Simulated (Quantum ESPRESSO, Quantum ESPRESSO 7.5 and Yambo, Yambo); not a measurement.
# AlN (F-43m): one start, several treatments of the self-energy

Wanted: the gap of AlN (F-43m) under several approximations, with cost.

Method: PBE and many-body steps on it, plane waves, in Quantum ESPRESSO 7.5 and Yambo 5.3.0.

### Step 1. Set-up

It takes space group F-43m (No. 216, cubic). Conventional cell: a = 4.368 Å, b = 4.368 Å, c = 4.368 Å, α = 90.00°, β = 90.00°, γ = 90.00°. Al has 4 N at 1.89 Å nearest. Nearest to N lie 4 Al at 1.89 Å. Farther neighbours and most contacts between anions are not listed.

Structure file:

```cif
data_structure
_symmetry_space_group_name_H-M 'P 1'
_symmetry_Int_Tables_number 1
_cell_length_a 3.0886
_cell_length_b 3.0886
_cell_length_c 3.0886
_cell_angle_alpha 60.000
_cell_angle_beta 60.000
_cell_angle_gamma 60.000
_cell_volume 20.83
loop_
_atom_site_label
_atom_site_type_symbol
_atom_site_fract_x
_atom_site_fract_y
_atom_site_fract_z
_atom_site_occupancy
Al1 Al 0.00000 0.00000 0.00000 1
N2 N 0.75000 0.75000 0.75000 1
```

The cell and positions are those that the Materials Project relaxed with its own functionals (PBE, PBE+U or r2SCAN), kept fixed. This is not the form that AlN usually takes at ambient conditions.

### Step 2. Empty states on the mesh, 6×6×6 mesh, 137 bands

This step: Quantum ESPRESSO 7.5; DFT, PBE, plane waves, norm-conserving pseudopotentials.

The sums over transitions need many empty states on a uniform mesh; this step solves for them.

File pw.in:

```
&control
  calculation = 'nscf'
  prefix = 'x'
  outdir = 'o'
  pseudo_dir = 'pseudo'
/
&system
  ibrav = 0
  nat = 2
  ntyp = 2
  ecutwfc = 72.0
  nbnd = 137
  force_symmorphic = .true.
/
&electrons
  conv_thr = 1e-9
  electron_maxstep = 80
  diago_full_acc = .true.
  diago_thr_init = 5e-6
/
ATOMIC_SPECIES
  Al 26.982 Al.upf
  N 14.007 N.upf
CELL_PARAMETERS angstrom
  -0.0000000000 2.1839935596 2.1839935596
  2.1839935596 -0.0000000000 2.1839935596
  2.1839935596 2.1839935596 -0.0000000000
ATOMIC_POSITIONS crystal
  Al 0.0000000000 0.0000000000 0.0000000000
  N 0.7500000000 0.7500000000 0.7500000000
K_POINTS automatic
  6 6 6 0 0 0
```

The run is started by

```bash
$ OMP_NUM_THREADS=1 mpirun -n 8 pw.x -nk 4 -in pw.in > pw.out
```

The program printed:

```text
Program PWSCF v.7.5 starts

     This program is part of the open-source Quantum ESPRESSO suite
     for quantum simulation of materials; please cite
         "P. Giannozzi et al., J. Phys.:Condens. Matter 21 395502 (2009);
         "P. Giannozzi et al., J. Phys.:Condens. Matter 29 465901 (2017);
         "P. Giannozzi et al., J. Chem. Phys. 152 154105 (2020);
     in publications or presentations arising from this work. More details at

     Atomic positions and unit cell read from directory:
     o/x.save/

     Message from routine setup:
[...]
188.9542

          k = 0.2357 0.2357-0.2357 (  1441 PWs)   bands (ev):

[...]
123.8230 125.4479 126.5484 126.5484 130.2660 130.2660 132.8234 135.6875
     [... 6 further rows ...]
   182.9314 183.3522 183.3522 183.5931 183.9710 183.9710 186.3226 186.9665
   188.7147

          k =-0.3536-0.3536 0.3536 (  1458 PWs)   bands (ev):

     [... further k-points ...]

     highest occupied, lowest unoccupied level (ev):     6.9565   10.2814

     XML data file, pseudopotentials, collected wavefunctions

=------------------------------------------------------------------------------=
   JOB DONE.
=------------------------------------------------------------------------------=
```

It took 4.6 s on 8 MPI ranks of Arm Neoverse V1, shared host; peak memory 0.42 GiB.

This step gave:

```
gap                                                           : 3.325 eV
k of the valence top                                          : 0, 0, 0
k of the conduction bottom                                    : 0, -0.5, -0.5
least direct gap                                              : 4.192 eV
k points computed                                             : 16
lowest point of the top converged band, above the valence top : 176.4953 eV
```

On this mesh the gap is 3.325 eV.

The density comes from a self-consistent run that is not shown.

### Step 3. Conversion and set-up

This step: Yambo 5.3.0; conversion and set-up on PBE, plane waves, norm-conserving pseudopotentials.

The states are converted to the many-body program's format and the q mesh is built.

The run is started by

```bash
$ (cd o/x.save; p2y > p2y.log; mv SAVE ../..); yambo > setup.log
```

The program printed:

```text
 Yambo, version 5.3.0

 [02] CORE Variables Setup
 =========================

  [02.01] Unit cells
  ==================

  Cell kind             :  FCC
  Atoms in the cell     :  Al  N
  number of Al atoms    :  1
  number of N  atoms    :  1

  List of atomic masses
  Mass of Al    :  26.98200
  Mass of N     :  14.00700

  List of atomic coordinates    : [cc]
  Al1       :  0.000000  0.000000  0.000000  order 1
  N1       :  6.190725  6.190725  6.190725  order 2

  Alat factors          :  4.127150  4.127150  4.127150 [a.u.]
  Direct lattice volume :  140.5985 [a.u.]
[...]
Q [ 1]         [rlu]:  0.000000  0.000000  0.000000
 Q [ 2]         [rlu]:  0.37242E-17  0.37242E-17  0.16667
 Q [ 3]         [rlu]:  0.74483E-17  0.74483E-17  0.33333
[...]
Q [ 8]         [rlu]:  0.10596E-16  0.16667     -0.33333
 Q [ 9]         [rlu]: -0.74483E-17  0.16667     -0.16667
 Q [10]         [rlu]:  0.22848E-17  0.33333      0.33333
     [... 4 further rows ...]
 Q [15]         [rlu]:  0.166667  0.333333 -0.333333
 Q [16]         [rlu]:  0.166667 -0.500000 -0.333333

  [03.01] X indexes
  =================

   [03.01.01] Sigma indexes
   ========================

 [06] Game Over & Game summary
```

### Step 4. G0W0, Godby-Needs plasmon pole

Now the one-shot GW correction: screening in the RPA, then the self-energy of the levels asked for.

This step: G0W0 on PBE, plane waves, norm-conserving pseudopotentials.

File gw2.in:

```
HF_and_locXC
gw0
dyson
ppa
em1d
rim_cut
RandQpts= 1000000
RandGvec= 1 RL
EXXRLvcs= 72 Ry
VXCRLvcs= 288 Ry
Chimod= "HARTREE"
% BndsRnXp
 1 | 58 |
%
NGsBlkXp= 10.5 Ry
% LongDrXp
 1 | 1 | 1 |
%
% GbndRnge
 1 | 58 |
%
DysSolver= "n"
ExtendOut
PPAPntXp= 27.21138 eV
% QPkrange
 1 | 1 | 3 | 6 |
 13 | 13 | 3 | 6 |
%
```

The run is started by

```bash
$ OMP_NUM_THREADS=1 mpirun -n 8 yambo -F gw2.in -J gw2 -C gw2 > gw2.log
```

The program printed:

```text
 Yambo, version 5.3.0

 [02] CORE Variables Setup
 =========================

  [... cell, symmetries and grids as in the set-up ...]

  [02.05] Energies & Occupations
  ==============================

  [X] === General ===
  [X] Electronic Temperature                        :  0.000000  0.000000 [eV K]
  [X] Bosonic    Temperature                        :  0.000000  0.000000 [eV K]
  [X] Finite Temperature mode                       : no
  [X] El. density                                   :  0.38398E+24 [cm-3]
  [X] Fermi Level                                   :  6.956541 [eV]

  [X] === Gaps and Widths ===
  [X] Conduction Band Min                           :  3.324859 [eV]
  [X] Valence Band Max                              :  0.000000 [eV]
  [X] Filled Bands                                  :   4
  [X] Empty Bands                                   :    5  137
  [X] Direct Gap                                    :  4.192097 [eV]
  [X] Direct Gap localized at k                     :  1
  [X] Indirect Gap                                  :  3.324859 [eV]
  [X] Indirect Gap between kpts                     :   1  13
  [X] Last valence band width                       :  2.503466 [eV]
  [X] 1st conduction band width                     :  4.659018 [eV]

 [03] Transferred momenta grid and indexing
 ==========================================

 IBZ Q-points                                      :  16
 BZ  Q-points                                      :  216

 K/Q-points units:
 rlu = crystal or reduced units; cc = cartesian coordinates; iku = interal k-units

 Q [ 1]         [rlu]:  0.000000  0.000000  0.000000
 Q [ 2]         [rlu]:  0.37242E-17  0.37242E-17  0.16667
 Q [ 3]         [rlu]:  0.74483E-17  0.74483E-17  0.33333
 Q [ 4]         [rlu]:  0.10596E-16  0.10596E-16 -0.50000
 Q [ 5]         [rlu]:  0.11424E-17  0.16667      0.16667
 Q [ 6]         [rlu]:  0.37242E-17  0.16667      0.33333
 Q [ 7]         [rlu]:  0.16156E-16  0.16667      0.50000
 Q [ 8]         [rlu]:  0.10596E-16  0.16667     -0.33333
 Q [ 9]         [rlu]: -0.74483E-17  0.16667     -0.16667
 Q [10]         [rlu]:  0.22848E-17  0.33333      0.33333
     [... 4 further rows ...]
 Q [15]         [rlu]:  0.166667  0.333333 -0.333333
 Q [16]         [rlu]:  0.166667 -0.500000 -0.333333

 [04] Coloumb potential Random Integration (RIM)
 ===============================================

  [04.01] RIM initialization
  ==========================

  * Diagonal components only detected *

  8 x (sBL volume)        :  0.065342 [a.u.]
  sBZ random points       :  1000000
  Points outside the sBZ  :   7996195
  RL volume               :  1.764245 [a.u.]
  Integrated volume       :  1.765085 [a.u.]

  [04.02] RIM integrals
  =====================

  Gamma point sphere radius             :  0.073060 [a.u.]
  Points outside the sphere             :   799659
  [Int_sBZ(q=0) 1/q^2]*(Vol_sBZ)^(-1/3) =:  7.764404
                                 should be <:  7.795600

  Summary of Coulomb integrals for non-metallic bands |Q|[au] RIM/Bare

  Q [1] 0.100000E-4 0.995998 * Q [2] 0.219740 1.065683
  Q [5] 0.253734 1.065194 * Q [9] 0.358834 1.026119
  Q [6] 0.420770 1.019967 * Q [3] 0.439480 1.017314
  Q [10] 0.507468 1.014132 * Q [8] 0.553000 1.010838
  Q [14] 0.567366 1.011005 * Q [7] 0.621518 1.009135
  Q [11] 0.659220 1.008371 * Q [4] 0.659220 1.007575
  Q [12] 0.717668 1.006648 * Q [15] 0.750555 1.006102
  Q [13] 0.761202 1.005892 * Q [16] 0.802377 1.005337

 [WARNING] [Xp] User bands 1-58 break level degeneracy

 [05] Dipoles
 ============

  [05.01] Setup: observables and procedures
  =========================================

 [06] Dynamic Dielectric Matrix (PPA)
 ====================================

 [SLK-Inversion]  Pools        :  2
 [SLK-Inversion]  BLACS grid   :  2  2

 [WR./gw2//ndb.pp]---------------------------------------------------------------
  Brillouin Zone Q/K grids (IBZ/BZ)                :   16  216   16  216
  RL vectors                                       :  1989 [WF]
  Coulomb cutoff potential                         : none
  Electronic Temperature                           :  0.000000 [K]
  Bosonic    Temperature                           :  0.000000 [K]
  PPA    diel. fun.  energies                      : Perdew, Burke & Ernzerhof(X)+Perdew, Burke & Ernzerhof(C)
  wavefunctions                                    : Perdew, Burke & Ernzerhof(X)+Perdew, Burke & Ernzerhof(C)
  Global Gauge                                     : length
  X matrix size                                    :   89
  X band range                                     :    1   58
  X e/h energy range                               : -1.000000 -1.000000 [eV]
  X Time ordering                                  : R
  X Hxc Kernel                                     : HARTREE
  X Drude frequency                                :  0.000000  0.000000
  X poles                                          :  100.0000 [o/o]
  RL vectors in the sum                            :  1989
  [r,Vnl] included                                 : yes
  Field direction                                  :  0.577350E-5  0.577350E-5  0.577350E-5
  BZ energy Double Grid                            : no
  BZ energy DbGd points                            : 0
  BZ Q point size factor                           : -1.000000
  X Optical Averaged directions                    : none

 [07] Local Exchange-Correlation + Non-Local Fock
 ================================================

 [VXC] Plane waves :  11575
 [EXS] Plane waves :  1471

 QP @ state[ 1 ] K range:  1  1
 QP @ state[ 1 ] b range:   3   6
 QP @ state[ 2 ] K range:  13  13
 QP @ state[ 2 ] b range:   3   6

 [xc] Functional : Perdew, Burke & Ernzerhof(X)+Perdew, Burke & Ernzerhof(C)
 [xc] LIBXC used to calculate xc functional
  PP Number of Atomic Species                      :  2
  NLCC RL compoments                               :  11575
  PP Number of Atomic Species                      :  2
  NLCC RL compoments                               :  11575

 [xc] E_xc :  -3.456492 [Ha]
      E_xc :  -6.912984 [Ry]

  Local XC kind (lXC) : Perdew, Burke & Ernzerhof(X)+Perdew, Burke & Ernzerhof(C)
  Non-Local XC kind (nlXC) : Hartree-Fock

  Corrections @ K [1] :  [eV]
 <3|nlXC|3> = -20.91664 -0.42373E-17 <3|lXC|3> = -16.95948 -0.37763E-15
 <4|nlXC|4> = -20.91667  0.11681E-17 <4|lXC|4> = -16.95948  0.82608E-16
 <5|nlXC|5> = -8.110821  0.45392E-17 <5|lXC|5> = -12.53146 -0.18882E-15
 <6|nlXC|6> = -4.110383  0.56734E-18 <6|lXC|6> = -9.891617 -0.94416E-16

  Corrections @ K [13] :  [eV]
 <3|nlXC|3> = -20.07499 -0.14891E-16 <3|lXC|3> = -15.43180  0.28323E-15
 <4|nlXC|4> = -20.07499  0.21775E-17 <4|lXC|4> = -15.43180  0.94404E-16
 <5|nlXC|5> = -5.063808  0.24078E-18 <5|lXC|5> = -9.205519 -0.70807E-16
 <6|nlXC|6> = -4.411374  0.79479E-18 <6|lXC|6> = -9.460530  0.94404E-16

 [08] Dyson equation: Newton solver
 ==================================

  [08.01] G0W0 (W PPA)
  ====================

  [  GW  ] Bands range     :    1   58
  [GW/PPA] G damping       :  0.100000 [eV]

  QP @ state[ 1 ] K range:  1  1
  QP @ state[ 1 ] b range:   3   6
  QP @ state[ 2 ] K range:  13  13
  QP @ state[ 2 ] b range:   3   6

   Sc/G bands                                       :    1   58
   Sc/G damping                                     :  0.100000 ev
   Sc bands terminator                              : no
   Sx RL components                                 :  1471

   QP @ state[ 1 ] K range                          :  1  1
   QP @ state[ 1 ] b range                          :   3   6
   QP @ state[ 2 ] K range                          :  13  13
   QP @ state[ 2 ] b range                          :   3   6
   GF energies kind                                 : Perdew, Burke & Ernzerhof(X)+Perdew, Burke & Ernzerhof(C)
   GF WF`s kind                                     : Perdew, Burke & Ernzerhof(X)+Perdew, Burke & Ernzerhof(C)
   Xs energies kind                                 : Perdew, Burke & Ernzerhof(X)+Perdew, Burke & Ernzerhof(C)
   Xs WF`s kind                                     : Perdew, Burke & Ernzerhof(X)+Perdew, Burke & Ernzerhof(C)

 [11] Game Over & Game summary
```

This step gave:

```
G0W0 gap on the points computed              : 4.396 eV
starting gap on the mesh                     : 3.325 eV
k of the valence top                         : 0, 0, 0
k of the conduction bottom                   : 0, -0.5, -0.5
least direct G0W0 gap on the computed points : 5.525 eV
Z at the valence top                         : 0.7929
Z at the conduction bottom                   : 0.8394
```

The gap on the mesh goes from 3.32 eV to 4.40 eV, a correction of +1.07 eV.

(Continued in part 2 of 2.)

[Paths, hosts, dates, memory and timing lines, banners, echoed tables and standing remarks are left out of the program output.]

[Logs are printed without paths, hosts, clocks, repeated set-up lines and the standing remarks that a program may print on its own settings, such as how far it seeks lower states.]

[Runs of the session that timed out or met a known fault of the program may be left out.]

[Hosts, paths, dates, database ids (printed as entryN), source tags and the programs' standing remarks are cut or masked in the printed files.]
